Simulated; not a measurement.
# SiC (F-43m): Si_C, q = −1, part 2 of 2

One charge state (−1) of a antisite in SiC (F-43m), run in a cell of 54 host atoms with 1 C taken out and 1 Si put in.

Plane-wave PAW DFT, r2SCAN; relaxation and single points of a defect supercell at fixed charge in a uniform background.

So far: The structure; Geometry, r2SCAN.

**3. Single point**

Level of this step: plane-wave PAW DFT, r2SCAN; single point of a charged defect supercell on the structure relaxed with r2SCAN; PAW set soft_1.

This run also reports how far each state near the gap is spread, and the spin density at the nuclei.

qm1_M1.point/input.yaml

```yaml
crystal:
  checkpoint: "../qm1_M1.relax.run"
  host: checkpoint
total_charge: -1
basis:
  ecutwfc: 500
  xc_grid: 2
hamiltonian:
  xc: r2scan
  pseudopotentials: { kind: paw, paw: { folder: soft_1 } }
kpoints:
  mp_grid: { grid: [2, 2, 2], shift: [0.5, 0.5, 0.5] }
magnetization:
  spin_polarized: true
  initial_magnetization: 1
  spin_locking: { lock_magnetization: hard }
scf:
  occupations: { method: fixed }
  max_iter: 100
output:
  forces: true
  eigenvalues: true
  charged_corrections:
    epsilon: 7.06
    static_epsilon: 10.43
    defect_position: [0.416667, 0.416667, 0.416667]
  eigenstates: { localisation: true }
  populations: true
  efg: {}
  band_densities: [{ bands: [v1, v1] }, { bands: [c1, c1] }]
  write_density: true
  write_potential: true
  volumetric_format: npy
checkpoint:
  read: "../qm1_M1.relax.run"
  write: "../qm1_M1.point.run"
  compress: false
  write_wavefunctions: false
  write_every: 100000
```

On the command line:

```console
dft run input.yaml --threads 4 --pin off --max-ram 7536MiB --backend cpu --events-out ev --progress --plain --runs-dir out
```

Numbers of over 12 decimals in the logs are rounded to 6 here.

Output:

```text
[...]
Warning: the atoms were moved onto the symmetric positions of the space group found under crystal.symmetry.tolerance 1.0e-5 (fractional; [...]
Warning: at least one further symmetry operation maps every atom of the structure, as the run holds it, onto an atom to within 2.42e-5 (fractional), and is not used: no operation is sought that the atoms, as the run holds them, miss by more than 2.00e-5, [...]
[...]
Warning: checkpoint.read: the run can stay near the saved state's solution: 41 site(s) moved relative to the saved geometry (max |Δs| = 5.695e-6 fractional); [...]
crystal.checkpoint: the structure is that of <dir>, a `relax` run, at its step 6: its result, under r2scan at a charge of -1 e; 54 atoms read, 0 with a starting moment; crystal.structure_sha256 for this input is
[...]
Crystal: 54 atoms, lattice volume = 558.142 Å³
Basis set: ecut = 500 eV, 14163 PW (Γ), exchange–correlation on 144×144×144 points (8 copies of the dense FFT grid, shifted against one another)
Bands: 163, of which v1, the nominal top of the filled ones, is band 109 counted from 1 (108 counted from 0)
Symmetry: 2 space group operations
[...]
k-points: 3 of 8 (time reversal used)
[...]
Starting moments: Σ|m| = 1 μB on 54 of 54 sites; this step starts from the density that it was given
[...]
SCF iter   1: F=—  HF=-24436.764004 eV  |F-HF|=—  |Δ(HF+E_count)|=         —  Δρ=5.91e-7 (↑5.84e-7 ↓5.91e-7)  dr2=5.30e-9  dr2_τ=2.13e-8  dr2_m=4.05e-10  M=1.000 μB ∫|m|=1.036 μB  β_m=1.20  ethr=7.69e-8  ⟨swp⟩=4.0  Hψ=6616  notcnv=0  defer=312
eigensolver tolerance schedule: the retry pair's looser diagonalisation over-reported the residual by 31506.63 of it (diagonalisation noise at 3.58 of the residual, at the tolerance the schedule requests for it); [...]
[...]
SCF iter   2: F=—  HF=-24436.763779 eV  |F-HF|=—  |Δ(HF+E_count)|=   2.24e-4  Δρ=3.19e-7 (↑3.15e-7 ↓3.19e-7)  dr2=1.72e-9  dr2_τ=3.98e-11  dr2_m=1.70e-11  M=1.000 μB ∫|m|=1.036 μB  β_m=1.20  ethr=2.44e-12  ⟨swp⟩=19.0  Hψ=10790  notcnv=0  κ⁻¹=1.0e0(r=1)
SCF iter   3: F=-24436.763779 eV  HF=-24436.763779 eV  |F-HF|=2.91e-10  |Δ(HF+E_count)|=  2.47e-10  Δρ=2.36e-7 (↑2.35e-7 ↓2.36e-7)  dr2=9.62e-10  dr2_τ=3.65e-12  dr2_m=1.70e-13  M=1.000 μB ∫|m|=1.036 μB  ethr=1.00e-12  ⟨swp⟩=5.0  Hψ=4137  notcnv=0
SCF 1 converged in 3 iterations: F = -24436.763779 eV  dr2 = 9.62e-10
[...]
this state was not tested for a lower state beside it, because the mixer in use, unlike msr1, does not test its closes by its own steps (another_mixer; see scf.mixing.algorithm and scf.lower_state_search)
SCF converged after 3 iterations
Magnetization: 1.0000 μB (109.0000 up, 108.0000 down)
Absolute magnetization: 1.0396 μB (∫|ρ↑−ρ↓|, with the PAW one-centre terms)
[...]
Per-site moments (μB) at R_I (Å): [(0.00446011, 0.778355), (0.0045659, 0.779082), (0.0041075, 0.761178), [... 51 left out ...]
Free energy (F): -24436.763779 eV
[...]
Internal energy: -24436.763779 eV  (E = F + TS)
E sigma→0 (E₀):  -24436.763779 eV
Fermi energy:    11.879035 (↑ 12.069226, ↓ 10.119069) eV
[...]
--- Forces (eV/Å), atoms counted from 1 ---
  atom   1  Si    -0.00038041    -0.00038041     0.00086934
  atom   2  C     -0.00013721    -0.00013721     0.00027261
  [... 7 atoms left out ...]
  atom  10  C     -0.00014051    -0.00056941    -0.00029877
  [... 5 atoms left out ...]
  atom  16  C      0.00081701    -0.00042018     0.00035536
  [... 9 atoms left out ...]
  atom  26  C      0.00046625     0.00046625    -0.00140471
  atom  27  Si     0.00218199     0.00218199     0.00342302
  atom  28  Si     0.00059638     0.00059638     0.00082824
  atom  29  Si    -0.00294636    -0.00294636     0.00203284
  [... 2 atoms left out ...]
  atom  32  C      0.00071036     0.00043206    -0.00036854
  atom  33  Si    -0.00327920     0.00119157    -0.00211929
  [... 10 atoms left out ...]
  atom  44  C      0.00043206     0.00071036    -0.00036854
  atom  45  Si     0.00119157    -0.00327920    -0.00211929
  [... 9 atoms left out ...]
  max |Σ_I F_I| component: 6.72e-4 eV/Å
--- PAW observables at the nuclei: V_zz in 10²¹ V/m², potentials from the cell's mean, atoms counted from 1 ---
  [... 18 lines on atoms farther from the defect left out ...]
  atom  10  C  V_zz =    -0.785858   η = 0.6182   by run symmetry: allowed
            electrostatic potential = -418.854806 V   contact ρ = 865.623591 e/Å³   contact ρ_s (e/Å³): all electrons +0.142701, valence +0.133415
  [... 10 lines on atoms farther from the defect left out ...]
  atom  16  C  V_zz =    -0.863277   η = 0.4976   by run symmetry: allowed
[...]
atom  26  C  V_zz =    -0.785690   η = 0.6182   by run symmetry: allowed
[...]
atom  27  Si V_zz =    -2.526564   η = 0.0005   by run symmetry: allowed
[...]
atom  28  Si V_zz =    +0.087848   η = 0.0001   by run symmetry: allowed
[...]
atom  29  Si V_zz =    -2.707287   η = 0.0198   by run symmetry: allowed
[...]
atom  32  C  V_zz =    -0.863083   η = 0.4975   by run symmetry: allowed
[...]
atom  33  Si V_zz =    -2.707148   η = 0.0193   by run symmetry: allowed
[...]
atom  44  C  V_zz =    -0.863083   η = 0.4975   by run symmetry: allowed
[...]
atom  45  Si V_zz =    -2.707148   η = 0.0193   by run symmetry: allowed
[...]
--- Charged-cell corrections in eV (Makov–Payne, q = -1.000 e, ε = 7.060 of the electrons, 10.430 with the ions) ---
[...]
E_corr1          = +0.357746  (monopole, q²α_M/2εL)
  F Makov-Payne    = n/a  (the rows are of the electrons' constant alone; dft place-levels tells what screens the charge)
[...]
--- Band table (eV; the first three rows and the last of 6) ---
[...]
[... further k-points left out ...]
--- Löwdin populations: 54 sites ---
  site symbol       q [e]    m [muB]
     0     Si      2.9689     0.0237
     1      C      4.9915     0.0122
  [... 7 atoms left out ...]
     9      C      4.9850     0.0084
  [... 5 atoms left out ...]
    15      C      4.9836     0.0038
  [... 9 atoms left out ...]
    25      C      4.9850     0.0084
    26     Si      3.1941     0.0299
    27     Si      4.2045     0.0177
    28     Si      3.1925     0.0228
  [... 2 atoms left out ...]
    31      C      4.9835     0.0038
    32     Si      3.1925     0.0228
  [... 10 atoms left out ...]
    43      C      4.9835     0.0038
    44     Si      3.1925     0.0228
  [... 9 atoms left out ...]
  spilling = 0.010951 (of n_electrons = 217.000000)
--- Band densities, each state counted as filled ---
  window                                       electrons  max residual (eV)  cut levels
  bands: [v1, v1]                    1.000000 + 1.000000             3.8e-5           0
  bands: [c1, c1]                    1.000000 + 1.000000             8.2e-5           2
```

Run time: 71 s. Hardware: 4 threads of Arm Neoverse V1, shared host; peak memory 2.7 GiB; 4.6 min of CPU time.

Reading the cycles: dr2 is the Hartree energy of the density residual (eV), the measure of convergence; HF is the Harris–Foulkes estimate of the energy, which meets the free energy F at convergence.

From eigenstates.tsv, first k-point; energies on the run's zero. The participation number counts the atoms that a state is spread over, of 54; bands count from 0.

```csv
spin,band,energy (eV),occupation,participation,largest share on,share
down,102,8.701,1.00,36.0,C2,0.05
down,103,9.121,1.00,31.4,C6,0.05
down,104,9.121,1.00,31.4,C52,0.05
down,105,9.614,1.00,10.1,Si28,0.23
down,106,10.119,1.00,10.9,Si28,0.21
down,107,10.119,1.00,10.9,Si28,0.21
down,108,12.228,0.00,48.5,Si27,0.04
down,109,12.323,0.00,49.7,Si7,0.03
down,110,12.323,0.00,49.7,Si3,0.03
down,111,13.055,0.00,48.2,Si27,0.04
down,112,13.070,0.00,49.0,Si28,0.04
up,103,9.111,1.00,31.4,C6,0.05
up,104,9.111,1.00,31.4,C52,0.05
up,105,9.586,1.00,10.2,Si28,0.23
up,106,10.104,1.00,11.0,Si28,0.21
up,107,10.104,1.00,11.0,Si28,0.21
up,108,12.069,1.00,47.7,Si27,0.05
up,109,12.227,0.00,49.5,Si7,0.03
up,110,12.227,0.00,49.5,Si3,0.03
up,111,12.928,0.00,46.9,Si27,0.04
up,112,12.991,0.00,48.7,Si28,0.04
up,113,12.991,0.00,48.7,Si28,0.04
```

Valence electrons by atom (Löwdin), nearest atoms first, with the excess over far atoms of the same element, which can also hold differences between inequivalent host sites (the log counts sites from 0):

```csv
atom,distance from the centre (Å),electrons,excess
Si28,0.01,4.204,1.243
Si33,2.12,3.193,0.231
Si45,2.13,3.193,0.231
Si29,2.13,3.193,0.231
Si27,2.13,3.194,0.233
C32,3.13,4.984,-0.001
C44,3.13,4.984,-0.001
C26,3.13,4.985,0.001
```

The atoms' spheres hold 0.18 of the 1 μB, none over 0.01 μB.

Isotropic hyperfine couplings from the contact spin densities (Fermi contact term with core polarisation, no dipolar part), the largest:

```csv
atom,isotope,distance from the centre (Å),contact spin density (e/Å³),A (MHz)
Si28,29Si,0.01,0.452,-59.5
C2,13C,5.33,0.189,31.5
C6,13C,4.36,0.151,25.2
C14,13C,4.35,0.151,25.2
C38,13C,4.35,0.151,25.2
C54,13C,5.33,0.148,24.7
C34,13C,3.13,0.147,24.6
C46,13C,3.13,0.147,24.6
C30,13C,3.13,0.147,24.6
C18,13C,4.36,0.144,24.0
```

Spin density in the ac plane at fractional y = 0.417, through the centre, with atoms of C and Si within 0.45 Å of it.

Ten even steps from '_' (-0.72 × 1e-3 e/Å³) to '@' (5.48 × 1e-3 e/Å³), each cell a mean:
```
%%==..__..--++**++--....__..--**@@##--..______::++@@
++--..__..::======::..____..::==**++--..........::++
::::......::::::::::........::::--::................
__........::....__..::::............__..::::....____
____..........____..--==::............::==::......__
____::::..__..__..--++--....__..__..::::==--......__
..__..==--......::==##==____..::......::....__..::::
--....::----------::----..__::****--..........::==++
**--....::::------..........--##@@##--......::--**@@
**--........::::::..____....::==####--......::--++##
--::............::::::::....::::----::........::::--
................::--====--::........____............
____----::......::----++++--........____::......____
....++%%==......--------++==::____::++--==--....__..
::----****::..::==++==----==::....::++**----::....::
--::....::::::--==++++--::::::..::::----::__..::----
==..______..::--==----::::....::----::..____..::==**
==::......::::----::............----::........--==**
==::....::--::....::::..........::--::....::::::--==
--::....::::::..__--==--........::----..__..::::..::
..::::..__....____--%%##::........::==--..__....____
..::----..__..____::++**--............::::..__......
====::::--::......::--..____..--::..______....::--==
##==::..::--====--::::..__..--**##==::______..--**%%
```
Columns run along a (9.2 Å), rows up along c (9.2 Å). Atoms in or near the plane, at fractional coordinates: C at (0.08, 0.08), C at (0.08, 0.42), C at (0.08, 0.76), C at (0.42, 0.08), Si at (0.42, 0.42), C at (0.42, 0.76), C at (0.76, 0.08), C at (0.76, 0.42), C at (0.75, 0.75).

Valence density in the ac plane at fractional y = 0.417, through the centre, with atoms of C and Si within 0.45 Å of it. It is the smooth field of the valence electrons, not physical close to the nuclei.

Ten even steps from '_' (0.1 e/Å³) to '@' (1.7 e/Å³), each cell a mean:
```
..::::::::::........::::::::::........::::::::::....
......______............______..........______......
----..________..::--::..________..----::________..::
++**==..______..--****--..______..==++==::________::
##@@%%==..____..--##@@##--..____..==%%@@++::______::
**@@@@%%==::....--##@@@@##--..__..==%%@@@@++::....::
==%%@@@@**--....::++%%@@@@++--....--##@@@@%%==::..::
::==++++==--::....::==++++==--::..::--++****==::....
..::::::................::::::........::::::::::....
......______....::::..________..........________....
--::..________..::--::..________..::--::________..::
++++--..______..::--::..________..--++==::________::
##@@##==..____..............____..==%%@@**::____..::
##@@@@%%--......::..____..::..__..--%%@@@@**::....::
++%%@@@@**::....::::..__..::::::..--**@@@@%%++::..::
--++****++--::..::--::....::--::..::--++****==--....
..::::::::::......::::......::::......::::::::::....
......______............______............____......
--::..________..::::::__________..::::::..______..::
==++--..______..--++==::________..--++==::________::
**@@%%==..____..--##%%**::______..==##%%++::______::
**@@@@%%==......--##@@@@**--..__..==%%@@@@**::....::
==%%@@@@##--....--**@@@@@@++::....--**@@@@@@++::..::
::==****++--::....--++####++--::..::==++####++--....
```
Columns run along a (9.2 Å), rows up along c (9.2 Å). Atoms in or near the plane, at fractional coordinates: C at (0.08, 0.08), C at (0.08, 0.42), C at (0.08, 0.76), C at (0.42, 0.08), Si at (0.42, 0.42), C at (0.42, 0.76), C at (0.76, 0.08), C at (0.76, 0.42), C at (0.75, 0.75).

Electrostatic potential energy in the ac plane at fractional y = 0.417, through the centre, with atoms of C and Si within 0.45 Å of it. With pseudopotentials it is smooth inside the atoms' cores, unlike the true potential.

Ten even steps from '0' (-44 eV) to '9' (13 eV), each cell a mean:
```
47999974358999863468999853
57899986557999986568999975
78999999878999998888999998
77899999877899999878999999
51379999841489999732699999
50028888840048999720169999
74126866773027877861048877
67668865578668854677568754
47999986578999863468999853
57899998788999986568999975
78999999888999998778999998
77899999756799999877999999
52479999634469999832599999
50038999747647999830059999
73027888854645888862038877
67657876786446886677568754
47899865578878886468999853
57899986578999997557999975
78999998789999999878999998
87899999888999999888999999
62379999853589999843699999
60027999840058999830069999
84016877872027877861038877
68657864577557854677458754
```
Columns run along a (9.2 Å; values clipped at the 3rd and 97th percentile), rows up along c (9.2 Å). Atoms in or near the plane, at fractional coordinates: C at (0.08, 0.08), C at (0.08, 0.42), C at (0.08, 0.76), C at (0.42, 0.08), Si at (0.42, 0.42), C at (0.42, 0.76), C at (0.76, 0.08), C at (0.76, 0.42), C at (0.75, 0.75).

From the caveats of place-levels on the r2SCAN run of this state at a 2×2×2 shifted mesh, each cut to its opening words:

- charge −1 (1 μB): it parts from the run at its places by a charge that spreads by about 3 Å along one vector (1.3 Å or more is wide), by its potential at epsilon 7.06, taken for [...]
- charge −1 (1 μB): a band-filling correction moves a carrier to the host's band edge, which changes its energy by -0.631 eV
- charge −1 (1 μB): its alignment with the host at atomic sites is doubtful: the mean over the far sites moves by +0.1261 eV from their farther parts to their nearer, more than [...]
- charge −1 (1 μB): flagged: stability check not made

**4. Results**

```json
{
 "charge": "−1",
 "total moment": "1.00 μB, locked in the input",
 "energy gained in the first finished relaxation of this state as set up": "7.15 eV, from the randomly displaced start",
 "largest displacement from the ideal sites": "0.25 Å",
 "neighbours of Si28": "Si 2.13, Si 2.13, Si 2.13, Si 2.13, C 3.13, C 3.13, C 3.13, C 3.13, C 3.13, C 3.13, C 3.13, C 3.13, C 3.13, C 3.14 Å",
 "move of Si28 off its site": "0.01 Å",
 "states at the filling edge": "highest filled above lowest empty"
}
```

What this shows: At charge −1 the cell relaxes by 7.15 eV from its start (a figure that depends in part on that start) in its first finished relaxation; after the last one (r2SCAN) atoms stand up to 0.25 Å from the ideal sites. place-levels (r2SCAN) holds charge −1 at 1 μB, and puts (0/−1) at 1.77 eV (with band filling) (no change of the lowest state) and (−1/−2) at 1.75 eV (with band filling) (no change of the lowest state) above the valence top, with a gap of 1.71 eV. The energy fell by 7.152 eV from the randomly displaced start; against the sites as typed, Si27 ends farthest off, by 0.25 Å, once the mean shift is taken out. Against a neutral run at the same places, place-levels reads the difference in charge as wide (3.00 Å where it is widest against the cell, wide from 1.31 Å); the carrier so read can be that of either run. Under r2SCAN at a 2×2×2 shifted mesh, the highest filled level lies above the lowest empty one, over k-points or spin channels, which fixed occupations don't describe. Under r2SCAN at a 2×2×2 shifted mesh, the place-levels run that reads this state adds a band-filling term of -0.63 eV, which it does where it finds carriers beyond a band edge of the host. Under r2SCAN the spin or a carrier reads as spread out; as far as it is, those hyperfine couplings shrink as the cell grows and aren't those of a centre alone. What this leaves open: r2SCAN makes the gap too small and tends to spread out bound carriers.

[Logs are printed without paths, hosts, clocks, repeated set-up lines and the standing remarks that a program may print on its own settings, such as how far it seeks lower states.]

[Hosts, paths, dates, database ids (printed as entryN), source tags and the programs' standing remarks are cut or masked in the printed files.]

[A defect's name tells the site on which it was built; relaxed atoms can leave that site.]

[For some hosts the program warned that the k-mesh of the response run may be too coarse for force constants and the static dielectric constant; such warnings are not shown here.]
